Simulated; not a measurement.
# The AlP/InP superlattice along [001]: levels across the interface, part 2 of 4

Aim: core levels and layer-resolved states across the AlP/InP superlattice along [001]. Spin–orbit coupling is left out of the bands throughout.

DFT, LDA, plane-wave PAW, default files, scalar-relativistic.

So far: The starting structure; Relaxation.

**3. Bands by layer**

The main run: states along the in-plane path, weighed by the side they lie on, with the projected DOS and the planar potential.

input.yaml reads:

```yaml
crystal:
  lattice:
    - [4.1443528445, 0.0, 0.0]
    - [0.0, 4.1443528445, 0.0]
    - [0.0, 0.0, 21.4039588263]
  atoms:
    - { symbol: Al, position: [0.0, 0.0, -0.0048405557] }
    - { symbol: P, position: [0.5, 0.0, 0.0525197413] }
    - { symbol: Al, position: [0.5, 0.5, 0.1099829382] }
    - { symbol: P, position: [0.0, 0.5, 0.1675845637] }
    - { symbol: Al, position: [0.0, 0.0, 0.2251271971] }
    - { symbol: P, position: [0.5, 0.0, 0.2827403886] }
    - { symbol: Al, position: [0.5, 0.5, 0.3401833756] }
    - { symbol: P, position: [0.0, 0.5, 0.3968245368] }
    - { symbol: In, position: [0.0, 0.0, 0.4650714296] }
    - { symbol: P, position: [0.5, 0.0, 0.532773094] }
    - { symbol: In, position: [0.5, 0.5, 0.6002004477] }
    - { symbol: P, position: [0.0, 0.5, 0.6677547947] }
    - { symbol: In, position: [0.0, 0.0, 0.7352703244] }
    - { symbol: P, position: [0.5, 0.0, 0.8027843324] }
    - { symbol: In, position: [0.5, 0.5, 0.8703819863] }
    - { symbol: P, position: [0.0, 0.5, 0.9385435322] }
kpoints:
  mp_grid: { grid: [6, 6, 2] }
scf:
  occupations: { method: fermi_dirac, width: 0.02 }
  n_extra_bands: 19
hamiltonian:
  xc: lda
  pseudopotentials: { kind: paw }
output:
  forces: true
  stress: true
  write_potential: true
  volumetric_format: []
  dos:
    projected: true
    de: 0.05
    e_range: [-30, 12]
    nscf_kmesh: { grid: [10, 10, 2] }
    method: { smearing: { sigma: 0.1, scheme: gaussian } }
  eigenstates:
    kpoints:
      - [0.5, 0.5, 0.0]
      - [0.46428571, 0.46428571, 0.0]
      - [0.42857143, 0.42857143, 0.0]
      - [0.39285714, 0.39285714, 0.0]
      - [0.35714286, 0.35714286, 0.0]
      - [0.32142857, 0.32142857, 0.0]
      # [... 26 more points ...]
      - [0.5, 0.4, 0.0]
      - [0.5, 0.45, 0.0]
    e_range: [-8.0, 6.0]
    unfold:
      supercell_matrix: [[1, 0, 0], [0, 1, 0], [0, 0, 1]]
      layers: { axis: 3, edges: [0.11264, 0.29018, 0.60273, 0.79018] }
```

The run is started by

```console
dft run input.yaml --threads 3 --pin off --max-ram 8192MiB --backend cpu --events-out ev --progress --plain --runs-dir out
```

Numbers of over 12 decimals in the logs are rounded to 6 here.

Output:

```text
[...]
Crystal: 16 atoms, lattice volume = 367.627 Å³
Basis set: ecut = 420 eV, 7143 PW (Γ)
Bands: 71, of which v1, the nominal top of the filled ones, is band 52 counted from 1 (51 counted from 0)
Symmetry: 4 space group operations
[...]
k-points: 32 of 72
[...]
SCF iter   1: F=—  HF=-29693.762187 eV  |F-HF|=—  |Δ(HF+E_count)|=         —  Δρ=6.65e-3  dr2=1.92e-1  ethr=1.77e-3  ⟨swp⟩=8.5  Hψ=11282  notcnv=0  defer=87
[...]
SCF iter   7: F=-29693.710501 eV  HF=-29693.710501 eV  |F-HF|=6.77e-9  |Δ(HF+E_count)|=   1.52e-8  Δρ=1.37e-6  dr2=1.13e-8  ethr=9.62e-11  ⟨swp⟩=20.7  Hψ=19598  notcnv=0
SCF 1 converged in 7 iterations: F = -29693.710501 eV  dr2 = 1.13e-8
[...]
NSCF: frozen V_eff on 72 k-points
[...]
SCF converged after 7 iterations
Free energy (F): -29693.710501 eV
[...]
Internal energy: -29693.710501 eV  (E = F + TS)
E sigma→0 (E₀):  -29693.710501 eV
Fermi energy:    6.385630 eV
[...]
--- Forces (eV/Å), atoms counted from 1 ---
  atom   1  Al     0.00000000     0.00000000    -0.01662754
  atom   2  P      0.00000000     0.00000000     0.00021274
  atom   3  Al     0.00000000     0.00000000     0.01350555
  atom   4  P      0.00000000     0.00000000    -0.00538720
  atom   5  Al     0.00000000     0.00000000     0.00971041
  atom   6  P      0.00000000     0.00000000    -0.00587437
  atom   7  Al     0.00000000     0.00000000     0.00799675
  atom   8  P      0.00000000     0.00000000     0.00180716
  atom   9  In     0.00000000     0.00000000     0.00873247
  atom  10  P      0.00000000     0.00000000    -0.02920407
  atom  11  In     0.00000000     0.00000000     0.01173819
  atom  12  P      0.00000000     0.00000000    -0.00300222
  atom  13  In     0.00000000     0.00000000     0.00013894
  atom  14  P      0.00000000     0.00000000     0.00778086
  atom  15  In     0.00000000     0.00000000    -0.00923605
  atom  16  P      0.00000000     0.00000000     0.00771886
  max |Σ_I F_I| component: 1.05e-5 eV/Å
--- Stress (GPa, compression-positive) ---
       -3.944546       0.000000       0.000000
        0.000000      -3.924042       0.000000
        0.000000       0.000000       0.024375
  P = ⅓ Tr σ = -2.6147 GPa (-26.147 kbar)
--- Band table (eV; the first three rows and the last of 32) ---
  k-point 0: bands = [... 48 lower, 5.2548, 5.8485, 5.8506, 5.9907, 6.7845, 6.9303, 7.2061, 7.4604, ... 15 higher]
  k-point 1: bands = [... 48 lower, 5.4229, 5.5892, 5.8067, 5.8088, 6.8146, 6.9127, 7.3565, 7.5201, ... 15 higher]
  k-point 2: bands = [... 48 lower, 5.5162, 5.5706, 5.6056, 5.7518, 7.1643, 7.6546, 7.9017, 8.0320, ... 15 higher]
  k-point 31: bands = [... 48 lower, 3.7298, 3.7483, 3.7746, 3.7748, 7.8197, 7.8266, 7.9684, 7.9875, ... 15 higher]
```

Elapsed: 1.7 min, on 3 threads of Intel Xeon at 2.80GHz (Skylake/Cascade Lake), shared host; peak memory 1.5 GiB; 4.9 min of CPU time.

The column dr2 measures how far the density is from self-consistency, as an energy; F and HF (Harris–Foulkes) agree once it is small.

Numbers from this step:

| Item | Value |
| --- | --- |
| gap on the k-mesh | 0.7938 eV |
| zero of energy | valence-band maximum |
| share of occupied states in no projected shell | 0.0038 of the occupied states in the window |

A(k,E), total over k along the path and E. Zero: valence-band maximum.

Ten even steps from '0' (0.0 eV⁻¹) to '9' (14.3 eV⁻¹), each cell a mean:
```
00322235742123443543322224686344300
44223345566454344221000000023400244
53234453664422222221111112233222125
35533211034354444434222344444575543
01211100002332223344555322200002210
21000000000223332111101221000000012
00000000000002321000000000000000000
00000000000000000000000000000000000
00000000012343344432000000000000000
00000002453224343233444443200000000
00000265214532312234655434664100000
00247842432036465433233698534574100
67773222024632235323344201555457996
98523223544333434453200122134533679
32332333442232123113121000000234323
00012234202200000200201000000000000
00000220220011111021020122100000000
00003323222100000122212311123200000
44674432211111111112244355567699744
64211000000000000000000122100000246
00000000000000000000000000000000000
00000000000000000000000000000000000
```
Columns: k along the path (Å⁻¹) from 0 to 2.59; rows upwards: E (eV) from -7.30 to 4.25.

A(k,E), AlP middle over k along the path and E. Zero: valence-band maximum.

Ten even steps from '_' (0.00 eV⁻¹) to '@' (3.83 eV⁻¹), each cell a mean:
```
____::....::::++**--::__....::::::----::++========++++**++::::::::____
--::....::::--==++==++======--==--..__..____________..::::::______----
--....::::::::..----::::............::........____..::----......__..--
..::::..::..______==::..::......::::::....__..::------::::--==::--::..
____......__________--::............::::--==--::......________::::____
....__________________----......--::..::..____....________________....
________________________..--==--..____________________________________
______________________________________________________________________
____________________..............::....______________________________
______________..----..__..--::--::..::..::::::::::::::________________
__________..==--..__::==--..::..::::::--==--::::____..----..__________
____::--++**::::--::..__::==--==----::....::--**@@%%--..::==++--..____
++++==++::......__..::==::......--::::::::====..__..**==::::--++****++
==++==..........::::::..----======--==--::______..____--==--....======
--::::::......::--==----==--::----....::....______________::------::--
______..--::--==::__....__________::____..__..________________________
__________..::__::::__....::..::........__..__..::::..________________
________----..::::::..____________..::::--..::--____..::--::__________
----==++----::..________________________..--::::------==++++####==----
==--....______________________________________........__________::--==
______________________________________________________________________
______________________________________________________________________
```
Columns: k along the path (Å⁻¹) from 0 to 2.59; rows upwards: E (eV) from -7.30 to 4.25.

A(k,E), InP middle over k along the path and E. Zero: valence-band maximum.

Ten even steps from '_' (0.01 eV⁻¹) to '@' (2.83 eV⁻¹), each cell a mean:
```
____::..::::::::**--::..----======++++==..________::++##==--==++::____
--==--::--------::++++----::..::--::::________________..--==____::==--
++--::--====++==**==++==::::::::--::______________..::..::::::::..::++
==++++----::....__..--++**==++==++==--==----::------::====++**++**====
__..........__________::::----------==--------......::________::::..__
....______________________::::::..____________....________________....
______________________________________________________________________
______________________________________________________________________
____________________::--++++==++++====::..____________________________
______________::--==--::..::------::----==++++++==--..________________
__________..====::..--==--..::....::::--++++**++++**%%**==..__________
____..--****==::==--..__--**++**++==----::::..::----====++++++::______
==##%%##::::::::__::++##==----==**--........::..____..--++++++%%@@%%==
@@%%++--------++**++--..__________--==::..____..::::::::::++====####@@
....::------::::::::____..........__..--..::..______________......__..
____________::::..__....__________..____--____________________________
__________::..__..::______..__..____....__::____....__________________
______..::::..::__....______________......__::--__......::..__________
::==****====----::::................::----++++--++++****##**@@@@%%--::
**==::....____________________________________..::::..__________..--**
______________________________________________________________________
______________________________________________________________________
```
Columns: k along the path (Å⁻¹) from 0 to 2.59; rows upwards: E (eV) from -7.30 to 4.25.

Peaks of A(k,E) at the labelled points: for each region the eleven nearest the zero at most, each over 6 % of that point's highest, less those above the energy where the solved bands run out; weight and spread sum the levels within three half widths or 0.3 eV, so near peaks share levels. Peaks of the spectral function, the first 40 of 87 rows:

```csv
point,weight on,E (eV),A (1/eV),weight near the peak,rms spread of levels (eV)
M,total,-3.33,13.57,4,0.117
M,total,-3.11,13.2,4,0.117
M,total,-2.69,44.93,8,0.022
M,total,-2.15,24.62,4,0.012
M,total,1.55,12.54,2,0.002
M,total,2.29,13.12,2,0.002
M,total,2.77,25.22,4,0.006
M,total,3.31,13.28,4,0.108
M,total,3.53,13.46,4,0.108
M,AlP middle,-3.33,4.427,1.224,0.116
M,AlP middle,-3.11,3.6,1.224,0.116
M,AlP middle,-2.69,4.932,0.859,0.022
M,AlP middle,-2.15,6.18,1.012,0.011
M,AlP middle,1.55,2.636,0.421,0.002
M,AlP middle,2.29,1.598,0.24,0.002
M,AlP middle,2.77,4.202,0.663,0.005
M,AlP middle,3.31,1.233,0.722,0.091
M,AlP middle,3.53,3.602,0.722,0.091
M,InP middle,-3.33,0.751,0.286,0.112
M,InP middle,-3.09,1.346,0.286,0.112
M,InP middle,-2.69,12.44,2.036,0.011
M,InP middle,-2.15,2.781,0.44,0.011
M,InP middle,1.55,1.944,0.308,0.002
M,InP middle,2.29,3.023,0.463,0.002
M,InP middle,2.77,5.09,0.801,0.004
M,InP middle,3.31,3.358,0.763,0.101
M,InP middle,3.53,1.737,0.763,0.101
Γ,total,-1.69,14.59,6,0.17
Γ,total,-1.49,8.923,4,0.127
Γ,total,-1.41,8.541,4,0.127
Γ,total,-0.95,13.58,4,0.108
Γ,total,-0.75,13.37,4,0.108
Γ,total,-0.15,13.61,3,0.067
Γ,total,-0.01,8.059,3,0.067
Γ,total,0.79,7.368,2,0.073
Γ,total,0.93,7.482,3,0.175
Γ,total,1.21,7.263,4,0.224
Γ,total,1.47,12.53,3,0.126
Γ,AlP middle,-1.85,2.594,0.682,0.082
Γ,AlP middle,-1.69,2.318,1.087,0.187
```

The DOS has structure finer than the step of the table below, so its rows give means over 1 eV, whole bins alone (the curve runs from -16.1 to 4.02 eV). Peaks (eV: height): total -14.0: 122, -5.6: 16.4; P 3p -5.6: 8.04, -1.8: 10.3, -1.3: 9.52, 2.8: 3.18; P 3s -14.3: 1.52, -9.7: 7.45, 2.7: 1.66; Al 3p -9.7: 1.94, -5.5: 0.669, -1.8: 1.89, 2.7: 2.22; In 5p -9.2: 1.69, -5.6: 0.764, -2.1: 1.90, 2.7: 2.30.

DOS against E, zero at the valence-band maximum; means over each step; 7 of 8 lines; values in states/eV/cell:

```csv
E (eV),total,P 3p,P 3s,Al 3p,In 5p,In 5s,Al 3s
-15,0.0264,3.6e-5,0.00136,4.1e-6,2.6e-4,3.0e-5,0
-14,40.0,0.246,0.372,0.0131,0.0714,0.0148,0.00373
-13,0,0,0,0,0,0,0
-12,0.176,0.00204,0.0917,0.00884,0.00470,0.0206,0.0473
-11,3.24,0.0981,1.63,0.412,0.262,0.360,0.424
-10,9.12,0.211,5.30,1.41,0.939,0.556,0.466
-9,3.46,0.0369,2.18,0.245,0.684,0.107,0.0300
-8,0,0,0,0,0,0,0
-7,0,0,0,0,0,0,0
-6,4.29,2.12,0.0977,0.172,0.195,1.17,0.497
-5,7.54,3.80,0.489,0.436,0.309,1.13,1.30
-4,3.57,1.95,0.341,0.476,0.178,0.311,0.275
-3,9.54,5.85,0.269,1.49,1.34,0.243,0.252
-2,12.7,8.69,0.207,1.57,1.74,0.199,0.172
-1,9.22,7.05,0.0857,0.698,1.10,0.0720,0.0581
0,1.11,0.942,0.00660,0.0324,0.0979,0.00308,0.00337
1,0.465,0.0593,0.0516,0.183,0.0205,0.0207,0.0842
2,6.28,1.04,0.996,1.28,0.940,0.745,0.651
3,10.7,2.40,1.19,1.73,1.60,1.30,0.959
```

Sums over each group's atoms; a table of it gives point samples, which can step over narrow peaks. The DOS of the group by E, zero at the valence-band maximum; 7 of 16 lines; values in states/eV:

```csv
E (eV),other atoms: P 3p,other atoms: P 3s,other atoms: Al 3p,other atoms: In 5p,AlP middle: P 3p,InP middle: P 3p,other atoms: In 5s
-15,0,0,0,0,0,0,0
-14,0.525,0.159,0.0220,0.0385,6.9e-6,0.187,0.00822
-13,0,0,0,0,0,0,0
-12,1.6e-5,0.00142,5.6e-5,4.8e-5,2.1e-6,1.5e-6,3.2e-4
-11,0.0770,1.24,0.308,0.207,0.0158,0.00988,0.288
-10,0.179,4.09,1.14,0.671,0.0271,0.0281,0.449
-9,0.00890,0.991,0.0658,0.369,4.5e-4,0.00168,0.0217
-8,0,0,0,0,0,0,0
-7,0,0,0,0,0,0,0
-6,0.364,0.00865,0.0240,0.0230,0.0640,0.0523,0.181
-5,2.76,0.398,0.307,0.223,0.600,0.270,0.749
-4,0.992,0.248,0.143,0.0834,0.189,0.150,0.209
-3,4.73,0.263,1.14,1.14,0.779,0.752,0.230
-2,6.91,0.139,1.30,1.39,1.26,1.13,0.136
-1,5.44,0.0644,0.476,0.844,0.796,0.951,0.0498
0,0.271,0.00125,0.00479,0.0233,0.0306,0.0646,6.3e-4
1,0.0366,0.0294,0.130,0.0104,0.0162,4.4e-4,0.00993
2,0.708,0.749,0.991,0.667,0.100,0.105,0.500
3,1.85,0.917,1.20,1.25,0.255,0.462,1.06
```

Simulated valence spectra by photon energy, shown to 13 eV, since a deeper line would dwarf them at some energies; the 100 % can be that line's tail at the edge; this run's widths, added to any smearing of the DOS itself: Gaussian 0.15 eV, Lorentzian 0.2 eV plus 0.03 an eV of depth. Intensity against binding energy, zero at the valence-band maximum; values in % of the maximum within 13 eV:

```csv
binding energy (eV),21.2 eV,150 eV,250 eV,1486.7 eV,9251.7 eV
-1.0,1.79,1.91,2.31,1.09,0.773
-0.5,3.05,3.18,3.62,1.43,1.02
0.0,10.5,10.7,11.2,3.12,2.01
0.5,40.4,40.6,41.0,9.74,6.21
1.0,77.1,76.6,76.8,18.1,13.1
1.5,92.5,91.9,92.1,22.4,18.7
2.0,98.3,98.3,98.4,24.4,22.2
2.5,82.9,83.4,84.2,22.9,24.4
3.0,70.0,71.9,73.1,21.1,24.1
3.5,45.2,50.9,52.1,15.9,19.7
4.0,23.4,29.6,31.8,12.7,19.6
4.5,26.0,34.2,37.1,16.0,27.5
5.0,41.5,53.9,58.1,24.8,46.7
5.5,56.8,73.2,78.8,35.2,81.9
6.0,17.5,22.6,25.4,12.5,26.9
6.5,4.71,6.52,8.54,5.44,7.63
7.0,2.64,4.10,6.28,4.85,5.15
7.5,2.06,3.77,6.34,5.44,5.17
8.0,2.16,4.69,7.95,7.06,6.81
8.5,3.41,8.45,13.3,11.5,12.4
9.0,11.2,28.7,40.1,32.7,41.5
9.5,22.3,64.9,85.5,66.2,91.6
10.0,20.7,65.2,84.9,64.4,91.2
10.5,13.8,42.5,58.2,46.1,62.3
11.0,7.84,26.8,41.3,35.8,42.5
11.5,-,14.1,29.8,30.4,25.7
12.0,-,5.87,26.9,33.3,16.1
12.5,-,4.15,39.4,52.6,19.2
```

Maxima picked by a test of local sharpness, so broad peaks and shoulders can be missing; peaks within 0.45 eV of a curve's cut are left out. Valence peaks, by row:

```csv
photon energy (eV),binding energy (eV),height (% of the maximum within 13 eV),main shell,its share (%)
21.2,9.655,23.27,P 3s,42.95
21.2,5.455,57.45,P 3p,80.24
21.2,1.855,100,P 3p,82.52
150,14.05,36.69,In 4d,81.36
150,9.755,71.63,P 3s,84.39
150,5.455,73.97,P 3p,67.61
150,1.855,100,P 3p,89.51
250,14.05,799.6,In 4d,99.06
250,9.705,93.09,P 3s,76.65
250,5.455,79.56,P 3p,60.42
250,1.855,100,P 3p,86.03
1487,14.05,1112,In 4d,99.64
1487,9.705,70.89,P 3s,69.23
1487,5.505,35.55,In 5s,40.07
1487,2.055,24.46,P 3p,49.53
9252,14.05,346.6,In 4d,98.23
9252,9.705,100,P 3s,74.87
9252,5.555,83.63,In 5s,78.65
9252,3.055,24.26,In 5s,34.47
9252,2.405,24.9,In 5p,35.46
```

[end of part 2 of 4]

[Logs are printed without paths, hosts, clocks, repeated set-up lines and the standing remarks that a program may print on its own settings, such as how far it seeks lower states.]

[Hosts, paths, dates, database ids (printed as entryN), source tags and the programs' standing remarks are cut or masked in the printed files.]

[Maps of the electrostatic potential energy from the program leave out the sawtooth potential of an applied field or a dipole correction, so their vacuum need not be flat; work functions include it.]
